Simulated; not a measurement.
# How well the gap of HfS2 (P-3m1) can be computed, part 2 of 2

The study climbs from cheap functionals to G0W0 on HfS2 (P-3m1) and then asks what each convergence step is worth.

Density functionals, hybrids, G0W0, plane waves, PAW. Known limits of the many-body steps: not at the basis limit; no spin-orbit coupling; coarse k mesh.

So far. Step 12 (G0W0, 6×6×4 mesh, 429 empty bands, screening to 200 eV …): Against the run with 6×6×4 mesh, 199 empty bands, screening to 120 eV, PAW set soft_1 files, the gap moves by +0.06 eV. Step 13 (G0W0@PBE, 6×6×2 mesh, 199 empty bands, screening to 120 …): Against the run with 6×6×4 mesh, 199 empty bands, screening to 120 eV, PAW set soft_1 files, the gap moves by +0.001 eV.

In doubt: masses and optical values from hybrid runs of this build are listed as unsure (step 14), which bears on the screening that GW takes from such a start.

## Step 14: G0W0@HSE06, 6×6×4 mesh, 199 empty bands, screening to 120 eV, PAW set soft_1 files

One-shot GW remembers its start. Another functional's orbitals and levels show by how much.

This step: G0W0 on HSE06, plane waves, PAW; PAW set soft_1.

Input file input.yaml:

```yaml
crystal:
  lattice:
    - [3.635, 0.0, 0.0]
    - [-1.8175, 3.148002, 0.0]
    - [0.0, 0.0, 5.85]
  atoms:
    - { symbol: Hf, position: [0.0, 0.0, 0.0] }
    - { symbol: S, position: [0.6666666667, 0.3333333333, 0.753059903] }
    - { symbol: S, position: [0.3333333333, 0.6666666667, 0.246940097] }
kpoints:
  mp_grid: { grid: [6, 6, 4] }
hamiltonian:
  xc: hse06
  pseudopotentials: { kind: paw, paw: { folder: soft_1 } }
scf:
  occupations: { method: fixed }
gw:
  n_empty_bands: 199
  ecut_chi: 120
  qp_bands: [v2, c2]
  qp_kpoints: band_edges
  screening: { model: contour_deformation }
```

On the command line:

```
$ dft run input.yaml --threads 3 --pin off --max-ram 92160MiB --backend cuda --events-out ev --progress --plain --runs-dir out --devices 1 --max-vram 13GiB
```

Run time: 73 s. Hardware: 1 × NVIDIA H100 80GB HBM3 (shared by 6 runs) with 3 threads of AMD EPYC 7R13 (Zen 3), shared host; peak memory 1.6 GiB.

Numbers from this step:

```yaml
bands_summed: 218
rpa_eps_infinity_on_this_mesh_eigenvalues: 4.112, 7.593, 7.593
plane_waves_in_the_screening_matrix: 197
g0w0_gap_on_the_mesh: 2.228 eV
k_of_the_valence_top: 0, 0, 0
k_of_the_conduction_bottom: 0, -0.5, -0.5
starting_gap_on_the_mesh: 1.817 eV
least_direct_g0w0_gap_on_the_computed_points: 3.196 eV
```

Against the run with 6×6×4 mesh, 199 empty bands, screening to 120 eV, PAW set soft_1 files on PBE, the gap moves by +0.37 eV, while the start moved by +0.83 eV.

## Step 15: G0W0@PBE, 6×6×4 mesh, 199 empty bands, screening to 120 eV, plasmon pole, PAW set soft_1 files

A plasmon pole stands in for the full frequency dependence of the screening; this run shows what that costs in accuracy.

This step: G0W0 on PBE, plane waves, PAW; PAW set soft_1.

Changes to input.yaml since step 14:

```diff
@@ -12,3 +12,3 @@
 hamiltonian:
-  xc: hse06
+  xc: pbe
   pseudopotentials: { kind: paw, paw: { folder: soft_1 } }
@@ -21,2 +21,2 @@
   qp_kpoints: band_edges
-  screening: { model: contour_deformation }
+  screening: { model: godby_needs }
```

Wall time 37 s (1 × NVIDIA H100 80GB HBM3 (shared by 6 runs) with 3 threads); peak memory 1.7 GiB.

This step gave:

```
bands summed                                 : 218
plasmon-pole fit frequency                   : 27.98 eV
RPA ε∞ on this mesh (eigenvalues)            : 4.989, 11.45, 11.45
plane waves in the screening matrix          : 197
G0W0 gap on the mesh                         : 1.844 eV
k of the valence top                         : 0, 0, 0
k of the conduction bottom                   : 0, -0.5, -0.5
starting gap on the mesh                     : 0.9897 eV
least direct G0W0 gap on the computed points : 2.793 eV
```

Against the run with 6×6×4 mesh, 199 empty bands, screening to 120 eV, PAW set soft_1 files, the gap moves by −0.014 eV.

## Step 16: G0W0@PBE, 6×6×4 mesh, 199 empty bands, screening to 120 eV, hard PAW files

Other atomic data (hard PAW) test the pseudisation: the cutoff goes from 420 to 520 eV, with the same valence electrons.

This step: G0W0 on PBE, plane waves, PAW.

Changes to input.yaml since step 15:

```diff
@@ -13,3 +13,3 @@
   xc: pbe
-  pseudopotentials: { kind: paw, paw: { folder: soft_1 } }
+  pseudopotentials: { kind: paw, source: dft }
 scf:
@@ -21,2 +21,2 @@
   qp_kpoints: band_edges
-  screening: { model: godby_needs }
+  screening: { model: contour_deformation }
```

Run time: 46 s. Hardware: 1 × NVIDIA H100 80GB HBM3 (shared by 6 runs) with 3 threads; peak memory 1.4 GiB.

Numbers from this step:

```yaml
bands_summed: 218
rpa_eps_infinity_on_this_mesh_eigenvalues: 4.990, 11.46, 11.46
plane_waves_in_the_screening_matrix: 197
g0w0_gap_on_the_mesh: 1.836 eV
k_of_the_valence_top: 0, 0, 0
k_of_the_conduction_bottom: 0, -0.5, -0.5
starting_gap_on_the_mesh: 0.9885 eV
least_direct_g0w0_gap_on_the_computed_points: 2.759 eV
```

Against the run with 6×6×4 mesh, 199 empty bands, screening to 120 eV, PAW set soft_1 files, the gap moves by −0.02 eV.

## Step 17: G0W0@LDA, 6×6×4 mesh, 199 empty bands, screening to 120 eV, PAW set soft_1 files

This step: G0W0 on LDA, plane waves, PAW; PAW set soft_1.

Changes to input.yaml since step 16:

```diff
@@ -12,4 +12,4 @@
 hamiltonian:
-  xc: pbe
-  pseudopotentials: { kind: paw, source: dft }
+  xc: lda
+  pseudopotentials: { kind: paw, paw: { folder: soft_1 }, xc_functional: pbe }
 scf:
```

The job ended after 39 s (1 × NVIDIA H100 80GB HBM3 (shared by 6 runs) with 3 threads; peak memory 1.3 GiB).

This step gave:

```yaml
bands_summed: 218
rpa_eps_infinity_on_this_mesh_eigenvalues: 5.421, 13.05, 13.05
plane_waves_in_the_screening_matrix: 197
g0w0_gap_on_the_mesh: 1.829 eV
k_of_the_valence_top: 0, 0, 0
k_of_the_conduction_bottom: 0, -0.5, -0.5
starting_gap_on_the_mesh: 0.8297 eV
least_direct_g0w0_gap_on_the_computed_points: 2.743 eV
```

Against the run with 6×6×4 mesh, 199 empty bands, screening to 120 eV, PAW set soft_1 files on HSE06, the gap moves by −0.40 eV, while the start moved by −0.99 eV.

## Step 18: The ladder

Times are wall times on 1 × NVIDIA H100 80GB HBM3 (shared by 6 runs) with 3 threads of AMD EPYC 7R13 (Zen 3), shared host, good to a factor of about two. G0W0 rows are gaps on the mesh, lowered by the amount that the mesh misses the start's edges, a rough step that assumes the same correction there.

```csv
level,gap (eV),least direct gap (eV),time
PBE,0.99,1.88,10 s
LDA,0.83,1.72,7.8 s
PBEsol,0.90,1.80,11 s
PBE+SOC,0.98,1.84,18 s
HSE06,1.81,2.80,21 s
PBE0,2.50,3.50,26 s
DDH-PBE0,1.67,2.62,1.8 min
G0W0@PBE (70 empty bands),1.76,-,20 s
G0W0@PBE (199 empty bands),1.86,-,30 s
G0W0@PBE (429 empty bands),1.91,-,57 s
"G0W0@PBE (199 empty bands, 6×6×2)",1.86,-,17 s
G0W0@HSE06 (199 empty bands),2.22,-,73 s
"G0W0@PBE (199 empty bands, plasmon pole)",1.84,-,37 s
"G0W0@PBE (199 empty bands, hard PAW)",1.84,-,46 s
G0W0@LDA (199 empty bands),1.83,-,39 s
```

## Step 19: Adding up the best estimate

```csv
term,eV,running total (eV)
"G0W0 on the mesh, top rung",1.913,1.913
"to the limit, by a line in one over the bands through the two top rungs",+0.053,1.966
"spin-orbit change, from PBE",−0.011,1.955
```

Changes that are not added in, each against a run with equal bands and cutoff:

```csv
change,eV
the coarser 6×6×2 mesh (change of the correction alone),+0.003
start HSE06,+0.37
plasmon pole in place of full frequency,−0.01
hard PAW files,−0.02
start LDA,−0.03
```

## Step 20: Summary of results

* PBE gap: 0.99 eV, indirect
* HSE06: 1.81 eV
* PBE0: 2.50 eV
* DDH-PBE0: 1.67 eV
* G0W0, top rung on the mesh: 1.91 eV
* best estimate, G0W0@PBE with spin-orbit change: 1.95 eV
* GW settings of the top rung: 6×6×4 mesh, 429 empty bands, screening to 200 eV, PAW set soft_1 files
* known limits: one-shot GW, static lattice; coarse k mesh

In words: The best estimate for G0W0@PBE is 1.95 eV, indirect by PBE+SOC, against 0.98 eV at the start (both with spin-orbit coupling). The pair of rungs below gives a limit −0.04 eV away. Of the changes left open the largest, +0.37 eV, comes from starting at HSE06. Among the functionals HSE06 comes nearest: −0.16 eV from the estimate without its spin-orbit term (1.97 eV). That ranking leans on the start chosen for G0W0. The RPA ε∞ on the GW mesh averages 9.3 against 8.6 from perturbation theory, which takes a denser mesh of its own: the GW mesh overstates the screening, which tends to leave the correction low. All runs took 10 min, 53 % of it in G0W0. Against experiment, by the best estimate: the gap of 1.95 eV lies −0.01 eV from the measured 1.96 eV (indirect, quoted 2022). The calculation has static nuclei and no excitons; a measured gap holds zero-point and thermal motion, which mostly lowers it. The 6×6×4 mesh is coarse for this cell (its supercell is 22 Å along the shortest edge). The RPA ε∞ on it, from the PBE start, is 4.99 and 11.44; such meshes misread the long-range screening, most where the gap is narrow.

[Paths, hosts, dates, memory and timing lines, banners, echoed tables and standing remarks are left out of the program output.]

[Logs are printed without paths, hosts, clocks, repeated set-up lines and the standing remarks that a program may print on its own settings, such as how far it seeks lower states.]

[Runs of the session that timed out or met a known fault of the program may be left out.]

[Cells called generated may have been cut or substituted from an entry of the Crystallography Open Database or the Materials Project.]

[Hosts, paths, dates, database ids (printed as entryN), source tags and the programs' standing remarks are cut or masked in the printed files.]
